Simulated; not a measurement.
# Charge state +3 of Ga_i (6-fold void) in GaP (F-43m)

Wanted: the geometry of Ga_i (6-fold void) at charge +3 in GaP (F-43m), and the states that it brings. We take a cell of 54 host atoms with 1 Ga put in.

Main program and level: unnamed code; plane-wave PAW DFT, r2SCAN and HSE06; relaxation and single points of a defect supercell at fixed charge in a uniform background.

**1. The structure**

The cell holds 55 atoms: 28 Ga and 27 P. Cell: a = 11.565 Å, b = 11.565 Å, c = 11.565 Å, α = 60.0°, β = 60.0°, γ = 60.0°. It derives from GaP (space group F-43m). Nearest the centre at fractional (0.292, 0.792, 0.792): Ga55 at 0.00 Å, Ga35 at 2.26 Å, Ga31 at 2.26 Å, Ga23 at 2.26 Å, P16 at 2.26 Å, P12 at 2.26 Å, P18 at 2.26 Å, P54 at 3.54 Å. The cell carries charge +3.

Structure file:

```xyz
55
Lattice="0.0000 8.1774 8.1774 8.1774 0.0000 8.1774 8.1774 8.1774 0.0000" Properties=species:S:1:pos:R:3 pbc="T T T"
Ga    0.0000    0.0000    0.0000
P     4.0887    4.0887    4.0887
Ga    2.7258    2.7258    0.0000
P     6.8145    6.8145    4.0887
Ga    5.4517    5.4517    0.0000
P     9.5404    9.5404    4.0887
Ga    2.7258    0.0000    2.7258
P     6.8145    4.0887    6.8145
Ga    5.4516    2.7258    2.7258
P     9.5403    6.8145    6.8145
Ga    8.1774    5.4517    2.7258
P    12.2662    9.5404    6.8145
Ga    5.4517    0.0000    5.4517
P     9.5404    4.0887    9.5404
Ga    8.1774    2.7258    5.4517
P    12.2662    6.8145    9.5404
Ga   10.9033    5.4517    5.4517
P    14.9920    9.5404    9.5404
Ga    0.0000    2.7258    2.7258
P     4.0887    6.8145    6.8145
Ga    2.7258    5.4516    2.7258
P     6.8145    9.5403    6.8145
Ga    5.4517    8.1774    2.7258
P     9.5404   12.2662    6.8145
Ga    2.7258    2.7258    5.4516
P     6.8145    6.8145    9.5403
Ga    5.4516    5.4516    5.4516
P     9.5403    9.5403    9.5403
Ga    8.1774    8.1774    5.4516
P    12.2662   12.2662    9.5403
Ga    5.4517    2.7258    8.1774
P     9.5404    6.8145   12.2662
Ga    8.1774    5.4516    8.1774
P    12.2662    9.5403   12.2662
Ga   10.9033    8.1774    8.1774
P    14.9920   12.2662   12.2662
Ga    0.0000    5.4517    5.4517
P     4.0887    9.5404    9.5404
Ga    2.7258    8.1774    5.4517
P     6.8145   12.2662    9.5404
Ga    5.4517   10.9033    5.4517
P     9.5404   14.9920    9.5404
Ga    2.7258    5.4517    8.1774
P     6.8145    9.5404   12.2662
Ga    5.4516    8.1774    8.1774
P     9.5403   12.2662   12.2662
Ga    8.1774   10.9033    8.1774
P    12.2662   14.9920   12.2662
Ga    5.4517    5.4517   10.9033
P     9.5404    9.5404   14.9920
Ga    8.1774    8.1774   10.9033
P    12.2662   12.2662   14.9920
Ga   10.9033   10.9033   10.9033
P    14.9920   14.9920   14.9920
Ga   12.9477    8.8589    8.8589
```

Known beforehand: the electronic dielectric constant, 10.68, and the static one, 12.72, computed on the host (DFPT, PBEsol).

The cell's shortest repeat is 11.6 Å.

**2. Geometry, r2SCAN**

Each atom starts 0.05 Å or so off its site in a random direction: a symmetric start keeps its symmetry, and would miss off-centre moves and Jahn–Teller distortions. Forces are taken on a 2×2×2 shifted mesh. The cell holds 3 electrons fewer than the neutral one, with a uniform background that keeps it neutral on the whole.

qp3.relax/input.yaml

```yaml
crystal:
  lattice:
    - [0.0, 2.7258125, 2.7258125]
    - [2.7258125, 0.0, 2.7258125]
    - [2.7258125, 2.7258125, 0.0]
  atoms:
    - { symbol: Ga, position: [0.0, 0.0, 0.0] }
    - { symbol: P, position: [0.75, 0.75, 0.75] }
  supercell: [3, 3, 3]
  defects:
    - { interstitial: { symbol: Ga, position: [0.291667, 0.791667, 0.791667] } }
total_charge: 3
basis:
  ecutwfc: 500
  xc_grid: 2
hamiltonian:
  xc: r2scan
  pseudopotentials: { kind: paw, paw: { folder: soft_1 } }
kpoints:
  mp_grid: { grid: [2, 2, 2], shift: [0.5, 0.5, 0.5] }
scf:
  occupations: { method: fixed }
  max_iter: 60
output:
  forces: true
  charged_corrections:
    epsilon: 10.68
    static_epsilon: 12.72
    defect_position: [0.291667, 0.791667, 0.791667]
relax:
  f_tol: 0.02
  max_steps: 60
  random_displacement: { amplitude: 0.05, seed: 8849 }
checkpoint:
  write: "../qp3.relax.run"
  compress: false
  write_wavefunctions: true
  write_every: 100000
```

The run is started by

```sh
$ dft run input.yaml --threads 32 --pin off --max-ram 84787MiB --backend cuda --events-out ev --progress --plain --runs-dir out --max-vram 78GiB
```

Numbers of over 12 decimals in the logs are rounded to 6 here.

The program printed:

```text
[... repeated set-up lines and file paths are left out, and long positions are rounded to six places ...]
Engine: dft, aarch64-unknown-linux-gnu
Pseudopotentials: kind: paw
Pseudopotential: Ga, paw, valence charge 13, recommended cutoff 500 eV (meta_gga), soft_1/Ga.paw
Pseudopotential: P, paw, valence charge 5, recommended cutoff 500 eV (meta_gga), soft_1/P.paw
Functional definition: r2SCAN
  parameter k0 = 0.174
  parameter k1 = 0.065
  parameter a1 = 4.9479
  exchange = r2scan_x(k0 = k0, k1 = k1, a1 = a1)
  correlation = r2scan_c
[...]
Crystal: 55 atoms, lattice volume = 1093.658 Å³
Basis set: ecut = 500 eV, 27725 PW (Γ), exchange–correlation on 180×180×180 points (8 copies of the dense FFT grid, shifted against one another)
Bands: 303, of which v1, the nominal top of the filled ones, is band 248 counted from 1 (247 counted from 0)
Symmetry: 1 space group operations
k-points: 4 of 8 (time reversal used)
Non-local potential: Ga, projectors of the file, l = 0: 2, l = 1: 2, l = 2: 3, l = 3: 1
Non-local potential: P, projectors of the file, l = 0: 2, l = 1: 2, l = 2: 1
PAW form: soft (Blöchl's): semilocal exchange-correlation on the pseudo side does not see the compensation charge
PAW frozen core: Ga, regenerated for the run's functional (the file was generated under x = pbe(κ = 0.804, μ = 0.219515), c = pbe(β = 0.066725))
PAW frozen core: P, regenerated for the run's functional (the file was generated under x = pbe(κ = 0.804, μ = 0.219515), c = pbe(β = 0.066725))
PAW one-centre angular grid: Ga, 590 points (default); XC on 160 Gauss nodes
PAW one-centre angular grid: P, 302 points (default); XC on 160 Gauss nodes
Initial density: superposition of atomic densities (chi_scale 0.1, normalization cell, long waves kept (reshape's long-wave potential 0.06 eV rms))
Initial wavefunctions: pseudopotential atomic-orbital guess
[...]
Functional: x = r2scan, c = r2scan; τ floored in thin density (d = 2e-4 eV/Å³)
SCF iter   1: F=—  HF=-126673.351236 eV  |Δ(HF+E_count)|=         —  Δρ=6.32e-2  dr2=2.51e1  dr2_τ=4.17e-1  Hψ=3648
preconditioner: auto → Resta (q_TF=auto, 2.391 Å⁻¹)  ε∞=3.7  [insulator: Δε(μ)=0.363 eV  Ē_g=15.257 eV  n_scr=258 (ndim 8)  ℏωp=25.0 eV  f_vac=0.000  ε∞_Penn≈3.7]
SCF iter   2: F=—  HF=-126669.732793 eV  |Δ(HF+E_count)|=    3.62e0  Δρ=3.17e-2  dr2=7.27e0  dr2_τ=3.76e-2  Hψ=2324
[...]
SCF iter  10: F=-126669.044655 eV  HF=-126669.044655 eV  |Δ(HF+E_count)|=   6.72e-8  Δρ=8.37e-6  dr2=9.96e-7  dr2_τ=1.05e-8  Hψ=4223
SCF 1 converged in 10 iterations: F = -126669.044655 eV  dr2 = 9.96e-7
  greatest PAW one-centre occupation: 0.994 electrons in one spin orbital (limit 2), on the Ga atom at site 54 (counted from 0), in its partial waves of l = 2
relax step   1: F+E_penalty+E_count = -126669.04465477 eV  Δ(F+E_penalty+E_count) = +0.000e0 eV  max|allowed force component| = 5.479e0 eV/Å  Δτ_max = 0.0000 Å  (10 SCF iters, dr2 threshold 1.00e-5 eV, accepted)
[... the SCF cycles and remarks between the steps are left out from here to the last step ...]
relax step   2: F+E_penalty+E_count = -126672.20885272 eV  Δ(F+E_penalty+E_count) = -3.164e0 eV  max|allowed force component| = 2.135e0 eV/Å  Δτ_max = 0.1844 Å  (6 SCF iters, dr2 threshold 1.00e-4 eV, accepted)
relax step   3: F+E_penalty+E_count = -126672.81044491 eV  Δ(F+E_penalty+E_count) = -6.016e-1 eV  max|allowed force component| = 8.470e-1 eV/Å  Δτ_max = 0.2000 Å  (6 SCF iters, dr2 threshold 1.00e-4 eV, accepted)
relax step   4: F+E_penalty+E_count = -126673.02618181 eV  Δ(F+E_penalty+E_count) = -2.157e-1 eV  max|allowed force component| = 3.436e-1 eV/Å  Δτ_max = 0.1953 Å  (6 SCF iters, dr2 threshold 1.00e-4 eV, accepted)
relax step   5: F+E_penalty+E_count = -126673.14360572 eV  Δ(F+E_penalty+E_count) = -1.174e-1 eV  max|allowed force component| = 3.453e-1 eV/Å  Δτ_max = 0.1955 Å  (6 SCF iters, dr2 threshold 1.86e-5 eV, accepted)
relax step   6: F+E_penalty+E_count = -126673.30821681 eV  Δ(F+E_penalty+E_count) = -1.646e-1 eV  max|allowed force component| = 3.531e-1 eV/Å  Δτ_max = 0.1954 Å  (6 SCF iters, dr2 threshold 1.96e-5 eV, accepted)
relax step   7: F+E_penalty+E_count = -126673.48441161 eV  Δ(F+E_penalty+E_count) = -1.762e-1 eV  max|allowed force component| = 2.831e-1 eV/Å  Δτ_max = 0.2000 Å  (6 SCF iters, dr2 threshold 1.00e-4 eV, accepted)
relax step   8: F+E_penalty+E_count = -126673.57487561 eV  Δ(F+E_penalty+E_count) = -9.046e-2 eV  max|allowed force component| = 3.171e-2 eV/Å  Δτ_max = 0.1791 Å  (6 SCF iters, dr2 threshold 5.15e-5 eV, accepted)
relax step   9: F+E_penalty+E_count = -126673.57487811 eV  Δ(F+E_penalty+E_count) = -2.505e-6 eV  max|allowed force component| = 3.187e-2 eV/Å  Δτ_max = 0.0000 Å  (4 SCF iters, accepted)
relax step  10: F+E_penalty+E_count = -126673.57596520 eV  Δ(F+E_penalty+E_count) = -1.087e-3 eV  max|allowed force component| = 3.419e-2 eV/Å  Δτ_max = 0.0195 Å  (7 SCF iters, accepted)
relax step  11: F+E_penalty+E_count = -126673.57620168 eV  Δ(F+E_penalty+E_count) = -2.365e-4 eV  max|allowed force component| = 2.638e-2 eV/Å  Δτ_max = 0.0052 Å  (4 SCF iters, dr2 threshold 1.17e-6 eV, accepted)
relax step  12: F+E_penalty+E_count = -126673.57632676 eV  Δ(F+E_penalty+E_count) = -1.251e-4 eV  max|allowed force component| = 6.102e-3 eV/Å  Δτ_max = 0.0026 Å  (5 SCF iters, dr2 threshold 4.15e-7 eV, accepted)
[...]
iter 1 solved again at ethr=2.03e-11 eV; its pass at ethr=3.10e-3 eV (dr2=1.01e-7 eV) is discarded
[...]
SCF iter   2: F=-126673.576327 eV  HF=-126673.576327 eV  |Δ(HF+E_count)|=   2.17e-8  Δρ=1.62e-6  dr2=2.84e-8  dr2_τ=2.67e-10  Hψ=4224
SCF 13 converged in 2 iterations: F = -126673.576327 eV  dr2 = 2.84e-8
relax step  13: F+E_penalty+E_count = -126673.57632683 eV  Δ(F+E_penalty+E_count) = -6.413e-8 eV  max|allowed force component| = 6.057e-3 eV/Å  Δτ_max = 0.0000 Å  (2 SCF iters, accepted)
[...]
NSCF: frozen V_eff on 4 k-points
the band table was solved once a step of the walk had ended and its energy, with any forces and stress, was formed, with the checks that follow a solve (5909 applications of the Hamiltonian). They found nothing against the state; [...]
[...]
iter 1 solved again at ethr=5.77e-12 eV; its pass at ethr=3.10e-3 eV (dr2=2.86e-8 eV) is discarded
SCF iter   1: F=—  HF=-126673.576327 eV  |Δ(HF+E_count)|=         —  Δρ=1.62e-6  dr2=2.84e-8  dr2_τ=2.68e-10  Hψ=4364
[...]
SCF iter   2: F=-126673.576327 eV  HF=-126673.576327 eV  |Δ(HF+E_count)|=   5.25e-9  Δρ=9.91e-7  dr2=1.11e-8  dr2_τ=8.36e-11  Hψ=3212
SCF 14 converged in 2 iterations: F = -126673.576327 eV  dr2 = 1.11e-8
[...]
NSCF: frozen V_eff on 4 k-points
the band table was solved once a step of the walk had ended and its energy, with any forces and stress, was formed, with the checks that follow a solve (4346 applications of the Hamiltonian). They found nothing against the state; [...]
SCF converged after 2 iterations
Free energy (F): -126673.576327 eV
Harris-Foulkes:  -126673.576327 eV  (|F-HF|=4.31e-9)
Internal energy: -126673.576327 eV  (E = F + TS)
E sigma→0 (E₀):  -126673.576327 eV
Fermi energy:    6.949916 eV
--- Per-component energies (eV) ---
  E_band       = -1832.055291
  E_kinetic    = 4944.944839
  E_local      = -46846.757338  (includes V_loc(G=0)·N_el)
  E_nonlocal   = -1689.908035
  E_hartree    = 28494.818671
  E_xc         = -3426.273297
  E_vxc        = -3345.412123  (∫ρ·V_xc dr)
  E_paw        = -71477.177406  (= ΣΔE_a)
  E_vpaw       = -12044.589934  (= ΣTr[D̂ρ^β])
  E_aug_tail   = 0.000897  (compensation charges beyond the density's cutoff)
  E_vtau       = 160.028754  (kinetic-family band-sum trace: ∫τ·v_τ [+ j·A + Jᵃ·Aᵃ] dr)
  E_ewald      = -36652.486090
  E_core_change = -20.738570  (= ΣΔE_core)
  E_smearing   = -0.000000  (= −TS)
  E_closure    = -0.000000  (closes the sum)
  E_deformation_potential = 41.211032  (in the stress; not in F)
  Σ components = -126673.576327   (vs F -126673.576327, Δ=0.00e0)
--- Forces (eV/Å), atoms counted from 1 ---
  atom   1  Ga     0.00533056     0.00052971     0.00085267
  atom   2  P     -0.00304467     0.00061543     0.00062727
  [... 2 atoms left out ...]
  atom   5  Ga    -0.00076677    -0.00207058     0.00050379
  [... 1 atom left out ...]
  [... 49 more lines of this table ...]
  max |Σ_I F_I| component: 5.18e-4 eV/Å
--- Charged-cell corrections in eV (Makov–Payne, q = +3.000 e, ε = 12.720) ---
  F (periodic)     = -126673.576327  (uncorrected; the corrections below are reported, never added to it)
  E_corr1          = +1.428092  (monopole, q²α_M/2εL)
  F Makov-Payne    = -126672.148235  (F + E_corr1; no measured alignment; for a localised charge, not one spread in a band: unchecked)
  no potential alignment in this run, which stands beside a crystal: run the host's input off dft write-host-input, and read the two finished runs by dft place-levels (neither reads a slab, a wire or a sheet, whose cell leaves a vacuum)
--- Band table (eV) ---
  k-point 0: bands = ["-9.2547", "-9.2535", "-9.2533", "-9.1863", "-9.1863", "-8.2066", "-8.1866", "-8.1852", "-8.1847", "-8.1823", [... rest cut ...]
  k-point 1: bands = ["-9.2547", "-9.2535", "-9.2533", "-9.1863", "-9.1863", "-8.2063", "-8.1872", "-8.1851", "-8.1845", "-8.1827", [... rest cut ...]
--- Relaxed structure (13 steps of the walk, 13 accepted, 0 SCFs on fresh bases) ---
  F+E_penalty+E_count = -126673.57632683 eV   max|allowed force component| = 6.057e-3 eV/Å
  atoms:
    - { symbol: Ga, position: [-0.006689, 0.009870, 0.007825] }
    - { symbol: P, position: [0.250716, 0.252483, 0.250462] }
    [... 2 atoms left out ...]
    - { symbol: Ga, position: [-0.006631, 0.009871, 0.655438] }
    [... 1 atom left out ...]
  [... 49 more lines of this table ...]
```

Run time: 17 s. Hardware: 1 × NVIDIA GB200 with 32 threads of Arm Neoverse V2, shared host; peak memory 3.1 GiB; 62 s of CPU time.

Step by step:

```tsv
step	energy less that of the first step (eV)	largest force component (eV/Å)
1	0.0000	5.4789
2	-3.1642	2.1351
3	-3.7658	0.8470
4	-3.9815	0.3436
5	-4.0990	0.3453
6	-4.2636	0.3531
7	-4.4398	0.2831
8	-4.5302	0.0317
9	-4.5302	0.0319
10	-4.5313	0.0342
11	-4.5315	0.0264
12	-4.5317	0.0061
13	-4.5317	0.0061
```

The atoms that moved most (Å, from the sites as typed, ahead of the random displacement, the mean shift of all atoms taken out):

```tsv
atom	dx	dy	dz	length
Ga55	0.668	-0.671	-0.671	1.160
Ga23	-0.013	0.012	0.170	0.171
Ga35	-0.169	0.012	0.013	0.170
Ga31	-0.013	0.169	0.012	0.170
Ga19	0.068	0.092	0.092	0.147
Ga25	-0.091	0.091	-0.067	0.145
Ga21	-0.091	-0.066	0.091	0.145
Ga5	-0.013	-0.143	0.013	0.144
```

The largest force component ends at 0.0061 eV/Å, within the tolerance of 0.02 eV/Å. The energy fell by 4.53 eV, counted from the randomly displaced start.

Neighbours of Ga55 at the end:

```tsv
atom	distance (Å)
P54	2.374
P12	2.375
P16	2.375
P18	2.379
Ga13	2.879
Ga5	2.880
Ga35	2.881
Ga1	2.883
Ga31	2.884
Ga23	2.885
```

**3. Single point on the relaxed structure**

This run also reports how far each state near the gap is spread.

qp3.semi/input.yaml

```yaml
crystal:
  checkpoint: "../qp3.relax.run"
  host: checkpoint
total_charge: 3
basis:
  ecutwfc: 500
  xc_grid: 2
hamiltonian:
  xc: r2scan
  pseudopotentials: { kind: paw, paw: { folder: soft_1 } }
kpoints:
  mp_grid: { grid: [2, 2, 2], shift: [0.5, 0.5, 0.5] }
scf:
  occupations: { method: fixed }
  max_iter: 60
output:
  forces: true
  charged_corrections:
    epsilon: 10.68
    static_epsilon: 12.72
    defect_position: [0.291667, 0.791667, 0.791667]
  eigenvalues: true
  eigenstates: { localisation: true }
checkpoint:
  read: "../qp3.relax.run"
  write: "../qp3.semi.run"
  compress: false
  write_wavefunctions: false
  write_every: 100000
```

The program printed:

```text
[...]
crystal.checkpoint: the structure is that of <dir>, a `relax` run, at its step 13: its result, under r2scan at a charge of 3 e; 55 atoms read, 0 with a starting moment; crystal.structure_sha256 for this input is
[...]
device memory: the entry about to start is reckoned to put 14.8 GiB on a device that reports 133.0 GiB free (of which the cap on the GPU budget leaves the run 78.0 GiB)
GPU FFT provider: cuFFT
GPU libraries: cuBLAS 13.8.1, cuFFT 12.4.0, cuSOLVER 12.3.2
GPU matrix products: emulated (plane waves: as basis.precision tells), large ones in fixed point in workspaces of 1.00 GiB
Crystal: 55 atoms, lattice volume = 1093.658 Å³
Basis set: ecut = 500 eV, 27725 PW (Γ), exchange–correlation on 180×180×180 points (8 copies of the dense FFT grid, shifted against one another)
Bands: 303, of which v1, the nominal top of the filled ones, is band 248 counted from 1 (247 counted from 0)
Symmetry: 1 space group operations
[...]
k-points: 4 of 8 (time reversal used)
[...]
GPU buffer pool allocated for 729000 grid points (all kernels)
GPU transforms: local potential and band sums: pruned to the plane-wave sphere, on 90×90×90
[...]
SCF iter   1: F=—  HF=-126673.576327 eV  |Δ(HF+E_count)|=         —  Δρ=9.91e-7  dr2=1.11e-8  dr2_τ=8.38e-11  Hψ=2988
[...]
SCF iter   2: F=-126673.576327 eV  HF=-126673.576327 eV  |Δ(HF+E_count)|=   3.14e-9  Δρ=6.33e-7  dr2=4.72e-9  dr2_τ=3.55e-11  Hψ=2240
SCF 1 converged in 2 iterations: F = -126673.576327 eV  dr2 = 4.72e-9
[...]
SCF converged after 2 iterations
Free energy (F): -126673.576327 eV
[...]
Internal energy: -126673.576327 eV  (E = F + TS)
E sigma→0 (E₀):  -126673.576327 eV
Fermi energy:    6.949916 eV
[...]
--- Forces (eV/Å), atoms counted from 1 ---
  atom   1  Ga     0.00532183     0.00053055     0.00085443
  atom   2  P     -0.00304467     0.00061425     0.00062732
  [... 4 atoms left out ...]
  [... 49 more lines of this table ...]
  max |Σ_I F_I| component: 5.23e-4 eV/Å
--- Charged-cell corrections in eV (Makov–Payne, q = +3.000 e, ε = 10.680 of the electrons, 12.720 with the ions) ---
[...]
E_corr1          = +1.700874  (monopole, q²α_M/2εL)
  F Makov-Payne    = n/a  (the rows are of the electrons' constant alone; dft place-levels tells what screens the charge)
[...]
--- Band table (eV) ---
[...]
```

It took 2.9 s on 1 × NVIDIA GB200 with 32 threads; peak memory 2 GiB.

States next to the filling edge at the first k-point, on the run's own zero (eigenstates.tsv). The participation number counts the atoms that a state is spread over, of 55; bands count from 0.

```tsv
spin	band	energy (eV)	occupation	participation	largest share on	share
both	242	6.162	2.00	39.5	P4	0.04
both	243	6.197	2.00	43.6	P20	0.04
both	244	6.377	2.00	44.5	P10	0.04
both	245	6.377	2.00	44.5	P48	0.03
both	246	6.950	2.00	41.6	P38	0.04
both	247	6.950	2.00	41.7	P22	0.04
both	248	7.210	0.00	14.5	Ga55	0.19
both	249	9.034	0.00	34.2	Ga19	0.06
both	250	9.234	0.00	52.0	Ga35	0.03
both	251	9.234	0.00	52.0	Ga13	0.03
both	252	9.285	0.00	47.7	Ga5	0.03
```

Under r2SCAN at the first k-point of a 2×2×2 shifted mesh, the highest filled state is spread over 42 of 55 atoms, and the lowest empty one, 0.26 eV above it, is spread over 14 of 55 atoms.

(Continued in part 2 of 2.)

[Logs are printed without paths, hosts, clocks, repeated set-up lines and the standing remarks that a program may print on its own settings, such as how far it seeks lower states.]

[Hosts, paths, dates, database ids (printed as entryN), source tags and the programs' standing remarks are cut or masked in the printed files.]

[A defect's name tells the site on which it was built; relaxed atoms can leave that site.]

[For some hosts the program warned that the k-mesh of the response run may be too coarse for force constants and the static dielectric constant; such warnings are not shown here.]
